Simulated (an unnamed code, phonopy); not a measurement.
# KF (Carobbiite): free energy at 300 K against volume, fitted and tested on a withheld row

System: KF (Carobbiite), 1 K and 1 F in the cell, space group Fm-3m. From the study “Quasi-harmonic thermodynamics of KF (Carobbiite, Fm-3m)”.

Method: DFT r2SCAN, scalar-relativistic, plane waves, PAW (unnamed code).

Results; the value marked ? is withheld:

```csv
volume (Å³/atom),free energy at 300 K (meV/atom)
18.811,7.47
19.095,?
19.282,5.59
19.765,5.93
20.26,8.26
20.767,12.45
21.288,18.26
```

Fit the rows given and predict the free energy at 300 K at volume = 19.095 Å³/atom.

**Law.** Energy against volume follows the Birch–Murnaghan form, which is a polynomial in the Eulerian strain: third order, a cubic in t = (V/19.765)^(−2/3) − 1. In symbols, E = c0 + c1 t + c2 t² + c3 t³, with free energy at 300 K in meV/atom.

**Fit.** Least squares on 6 rows gives c0 = 5.9246, c1 = -83.3847, c2 = 3740.67 and c3 = 3624.53.

```csv
volume (Å³/atom),t,computed,fit,computed − fit
18.811,0.03353,7.47,7.471,-0.001
19.282,0.016631,5.59,5.589,0.001
19.765,0,5.93,5.925,0.005
20.26,-0.016355,8.26,8.273,-0.013
20.767,-0.032431,12.45,12.439,0.011
21.288,-0.048283,18.26,18.263,-0.003
```

The slope vanishes at t = 0.01097, so the minimum lies at V = 19.765 × (1 + t)^(−3/2) = 19.44 Å³/atom. There B = V d²E/dV² = (4/9)(1 + t)² (d²E/dt²) / V = 28.9 GPa.

**Prediction.** At volume = 19.095 Å³/atom, t = 0.023257, so the law predicts 6.054 meV/atom. The computed value is 6.06 meV/atom, within one unit of its last digit of the prediction. The row lies between fitted rows, so this is an interpolation. The miss is of the size of the rounding of the printed values.

Wall times in the study that this comes from, which may hold more runs than are used here (unnamed code, r2SCAN, KF, 2 atoms), all on 4 threads of Arm Neoverse V1, shared host:

| run | k-mesh | cutoff | q-mesh | runs | wall time |
| --- | --- | --- | --- | --- | --- |
| SCF | 6×6×6 | 500 eV | – | 1 | 1.2 s |
| cell relaxation | 8×8×8 | 500 eV | – | 2 | 2.3 to 2.4 s each |
| DFPT phonons and thermal expansion | 8×8×8 | 580 eV | 4×4×4 | 1 | 65 min |

[Logs are printed without paths, hosts, clocks, repeated set-up lines and the standing remarks that a program may print on its own settings, such as how far it seeks lower states.]

[Hosts, paths, dates, database ids (printed as entryN), source tags and the programs' standing remarks are cut or masked in the printed files.]

[A step with changed settings may run another functional than the one named; its input shows which.]
